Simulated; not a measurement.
# Charge state −2 of Cu_Ga in GaN (F-43m), part 2 of 2

Wanted: the geometry of Cu_Ga at charge −2 in GaN (F-43m), and the states that it brings. We take a cell of 54 host atoms with 1 Ga taken out and 1 Cu put in.

Plane-wave PAW DFT, r2SCAN; relaxation and single points of a defect supercell at fixed charge in a uniform background.

So far: Set-up; Relaxing the atoms, r2SCAN.

**2. Relaxing the atoms, r2SCAN (continued)**

Level of this step: plane-wave PAW DFT, r2SCAN; relaxation of all atoms of a defect supercell at fixed charge in a uniform background; PAW set soft_1.

Relaxation path:

```
step  energy less that of the first step (eV)  largest force component (eV/Å)
   1                                   0.0000                          2.0357
   2                                  -1.3137                          1.2402
   3                                  -1.8234                          0.1297
   4                                  -1.8297                          0.0344
   5                                  -1.8289                          0.0626
   6                                  -1.8299                          0.0275
   7                                  -1.8301                          0.0009
```

Relaxation step 5 was tried and not accepted.

The atoms that moved most (Å, from the sites as typed, ahead of the random displacement, the mean shift of all atoms taken out):

```
atom      dx      dy      dz  length
 N36   0.060   0.060   0.060   0.103
 N34  -0.058  -0.058   0.058   0.100
 N30  -0.058   0.058  -0.058   0.100
 N18   0.058  -0.058  -0.058   0.100
Ga25  -0.019  -0.023   0.022   0.037
Ga13  -0.023  -0.019   0.022   0.037
 Ga5  -0.023   0.022  -0.019   0.037
Ga21  -0.019   0.022  -0.023   0.037
```

The largest force component ends at 0.0009 eV/Å, within the tolerance of 0.02 eV/Å. The energy fell by 1.83 eV, counted from the randomly displaced start.

Neighbours of Cu35 at the end:

```
atom  distance (Å)
 N36         2.043
 N34         2.051
 N18         2.051
 N30         2.051
Ga53         3.143
Ga23         3.143
Ga31         3.143
Ga51         3.149
Ga21         3.149
Ga47         3.149
 Ga5         3.149
Ga25         3.149
Ga13         3.149
Ga33         3.156
Ga29         3.156
Ga17         3.156
```

**3. Levels and charges at this geometry**

This run also reports how far each state near the gap is spread.

qm2.point/input.yaml reads:

```yaml
crystal:
  checkpoint: "../qm2.relax.run"
  host: checkpoint
total_charge: -2
basis:
  ecutwfc: 500
  xc_grid: 2
hamiltonian:
  xc: r2scan
  pseudopotentials: { kind: paw, paw: { folder: soft_1 } }
kpoints:
  mp_grid: { grid: [2, 2, 2], shift: [0.5, 0.5, 0.5] }
scf:
  occupations: { method: fermi_dirac, width: 0.01 }
  max_iter: 60
output:
  forces: true
  eigenvalues: true
  charged_corrections:
    epsilon: 6.0
    static_epsilon: 10.56
    defect_position: [0.333333, 0.666667, 0.666667]
  eigenstates: { localisation: true }
  populations: true
checkpoint:
  read: "../qm2.relax.run"
  write: "../qm2.point.run"
  compress: false
  write_wavefunctions: false
  write_every: 100000
```

The run is started by

```console
$ dft run input.yaml --threads 4 --pin off --max-ram 15073MiB --backend cpu --events-out ev --progress --plain --runs-dir out
```

Numbers of over 12 decimals in the logs are rounded to 6 here.

What it wrote:

```text
[...]
Warning: the atoms were moved onto the symmetric positions of the space group found under crystal.symmetry.tolerance 1.0e-5 (fractional; [...]
Warning: checkpoint.read: the run can stay near the saved state's solution: 19 site(s) moved relative to the saved geometry (max |Δs| = 2.964e-6 fractional); [...]
crystal.checkpoint: the structure is that of <dir>, a `relax` run, at its step 7: its result, under r2scan at a charge of -2 e; 54 atoms read, 0 with a starting moment; crystal.structure_sha256 for this input is
[...]
Crystal: 54 atoms, lattice volume = 614.353 Å³
Basis set: ecut = 500 eV, 15593 PW (Γ), exchange–correlation on 144×144×144 points (8 copies of the dense FFT grid, shifted against one another)
Bands: 301, of which v1, the nominal top of the filled ones, is band 247 counted from 1 (246 counted from 0)
Symmetry: 2 space group operations
[...]
k-points: 3 of 8 (time reversal used)
[...]
SCF iter   3: F=-115577.608339 eV  HF=-115577.608339 eV  |F-HF|=6.22e-8  |Δ(HF+E_count)|=   1.14e-8  Δρ=3.52e-6  dr2=5.17e-8  dr2_τ=7.17e-10  ethr=3.54e-12  ⟨swp⟩=2.0  Hψ=2574  notcnv=0
SCF 1 converged in 3 iterations: F = -115577.608339 eV  dr2 = 5.17e-8
[...]
SCF converged after 3 iterations
Free energy (F): -115577.608339 eV
[...]
Internal energy: -115577.608339 eV  (E = F + TS)
E sigma→0 (E₀):  -115577.608339 eV
Fermi energy:    11.891128 eV
[...]
--- Forces (eV/Å), atoms counted from 1 ---
  atom   1  Ga     0.00036746     0.00018328    -0.00006223
  atom   2  N     -0.00008019     0.00004717    -0.00014237
  [... 2 atoms left out ...]
  atom   5  Ga     0.00011627     0.00000455    -0.00004315
  [... 7 atoms left out ...]
  atom  13  Ga     0.00005910     0.00031517    -0.00016027
  [... 3 atoms left out ...]
  atom  17  Ga    -0.00019823    -0.00005963    -0.00031506
  atom  18  N      0.00075445    -0.00008222     0.00004131
  [... 6 atoms left out ...]
  atom  25  Ga     0.00031517     0.00005910    -0.00016027
  [... 4 atoms left out ...]
  atom  30  N     -0.00008222     0.00075445     0.00004131
  atom  31  Ga     0.00018211     0.00018211    -0.00024000
  [... 2 atoms left out ...]
  atom  34  N      0.00021340     0.00021340     0.00069348
  atom  35  Cu     0.00040443     0.00040443     0.00009346
  atom  36  N     -0.00081978    -0.00081978    -0.00070258
  [... 18 atoms left out ...]
  max |Σ_I F_I| component: 5.24e-3 eV/Å
--- Charged-cell corrections in eV (Makov–Payne, q = -2.000 e, ε = 6.000 of the electrons, 10.560 with the ions) ---
[...]
E_corr1          = +1.630788  (monopole, q²α_M/2εL)
  F Makov-Payne    = n/a  (the rows are of the electrons' constant alone; dft place-levels tells what screens the charge)
[...]
--- Band table (eV) ---
[...]
[... further k-points left out ...]
--- Löwdin populations: 54 sites ---
  site symbol       q [e]
     0     Ga     12.1906
     1      N      5.8236
  [... 2 atoms left out ...]
     4     Ga     12.2084
  [... 7 atoms left out ...]
    12     Ga     12.2084
  [... 3 atoms left out ...]
    16     Ga     12.2087
    17      N      5.9110
  [... 6 atoms left out ...]
    24     Ga     12.2084
  [... 4 atoms left out ...]
    29      N      5.9110
    30     Ga     12.2088
  [... 2 atoms left out ...]
    33      N      5.9110
    34     Cu     18.1520
    35      N      5.9096
  [... 18 atoms left out ...]
  spilling = 0.001995 (of n_electrons = 494.000000)
```

It took 61 s on 4 threads of Arm Neoverse V2, shared host; peak memory 3.6 GiB.

From eigenstates.tsv, first k-point; energies on the run's zero. The participation number counts the atoms that a state is spread over, of 54; bands count from 0.

```
spin  band  energy (eV)  occupation  participation  largest share on  share
both   241        9.230        2.00           34.4              Cu35   0.05
both   242       10.674        2.00            1.3              Cu35   0.88
both   243       10.674        2.00            1.3              Cu35   0.88
both   244       11.337        2.00            2.0              Cu35   0.69
both   245       11.500        2.00            2.2              Cu35   0.66
both   246       11.500        2.00            2.2              Cu35   0.66
both   247       12.275        0.00           52.6               N38   0.02
both   248       14.010        0.00           51.6              Ga37   0.03
both   249       14.061        0.00           46.8               Ga9   0.03
both   250       14.081        0.00           49.1               Ga1   0.03
both   251       14.081        0.00           49.1              Ga11   0.03
```

Under r2SCAN at the first k-point of a 2×2×2 shifted mesh, the highest filled state is spread over 2 of 54 atoms, and the lowest empty one, 0.78 eV above it, is spread over 53 of 54 atoms.

Löwdin populations of the atoms near the centre, and their excess over far atoms of the same element, which can also hold differences between inequivalent host sites (the log counts sites from 0):

```
atom  distance from the centre (Å)  electrons  excess
Cu35                          0.01     18.152       -
 N18                          2.04      5.911   0.082
 N36                          2.05      5.910   0.081
 N30                          2.05      5.911   0.082
 N34                          2.06      5.911   0.082
Ga13                          3.14     12.208   0.017
Ga31                          3.14     12.209   0.017
Ga25                          3.14     12.208   0.017
```

From the caveats of place-levels on the r2SCAN run of this state at a 2×2×2 shifted mesh, each cut to its opening words:

- charge −2: it parts from the run that its charge is read beside by 2 carriers, of which the mean alone is read, by its potential at epsilon 6, taken for that of held ions [...]
- charge −2: a band-filling correction moves a carrier to the host's band edge, which changes its energy by -0.107 eV
- charge −2: its alignment with the host at atomic sites is doubtful: the mean over the far sites moves by +0.2686 eV from their farther parts to their nearer, more than [...]

**4. Results**

```json
{"charge": "−2", "total moment": "none, the run has no spin polarisation", "energy gained in the first finished relaxation of this state as set up": "1.83 eV, from the randomly displaced start", "largest displacement from the ideal sites": "0.10 Å", "neighbours of Cu35": "N 2.04, N 2.05, N 2.05, N 2.05, Ga 3.14, Ga 3.14, Ga 3.14, Ga 3.15, Ga 3.15, Ga 3.15, Ga 3.15, Ga 3.15, Ga 3.15, Ga 3.16 Å", "move of Cu35 off its site": "0.01 Å", "highest filled state at the first k-point": "spread over 2 of 54 atoms", "lowest empty state at the first k-point": "0.78 eV above it, spread over 53 of 54 atoms"}
```

**Reading.** At charge −2 the cell relaxes by 1.83 eV from its start (a figure that depends in part on that start) in its first finished relaxation; after the last one (r2SCAN) atoms stand up to 0.10 Å from the ideal sites; at the first k-point the highest filled state is spread over 2 of 54 atoms and the lowest empty one lies 0.78 eV above it. place-levels (r2SCAN) holds charge −2 at 0 μB (lowest) and 2 μB (1.78 eV over the lowest), and puts (−1/−2) at 2.17 eV (with band filling) above the valence top, with a gap of 2.17 eV. The energy fell by 1.830 eV from the randomly displaced start; against the sites as typed, N36 ends farthest off, by 0.10 Å, once the mean shift is taken out. Against a neutral run at the same places, place-levels reads the difference in charge as narrow (1.18 Å where it is widest against the cell, wide from 1.35 Å); the carrier so read can be that of either run. Under r2SCAN at a 2×2×2 shifted mesh, the place-levels run that reads this state adds a band-filling term of -0.11 eV, which it does where it finds carriers beyond a band edge of the host. Keep in mind: r2SCAN makes the gap too small and tends to spread out bound carriers.

[Logs are printed without paths, hosts, clocks, repeated set-up lines and the standing remarks that a program may print on its own settings, such as how far it seeks lower states.]

[Hosts, paths, dates, database ids (printed as entryN), source tags and the programs' standing remarks are cut or masked in the printed files.]

[A defect's name tells the site on which it was built; relaxed atoms can leave that site.]

[For some hosts the program warned that the k-mesh of the response run may be too coarse for force constants and the static dielectric constant; such warnings are not shown here.]
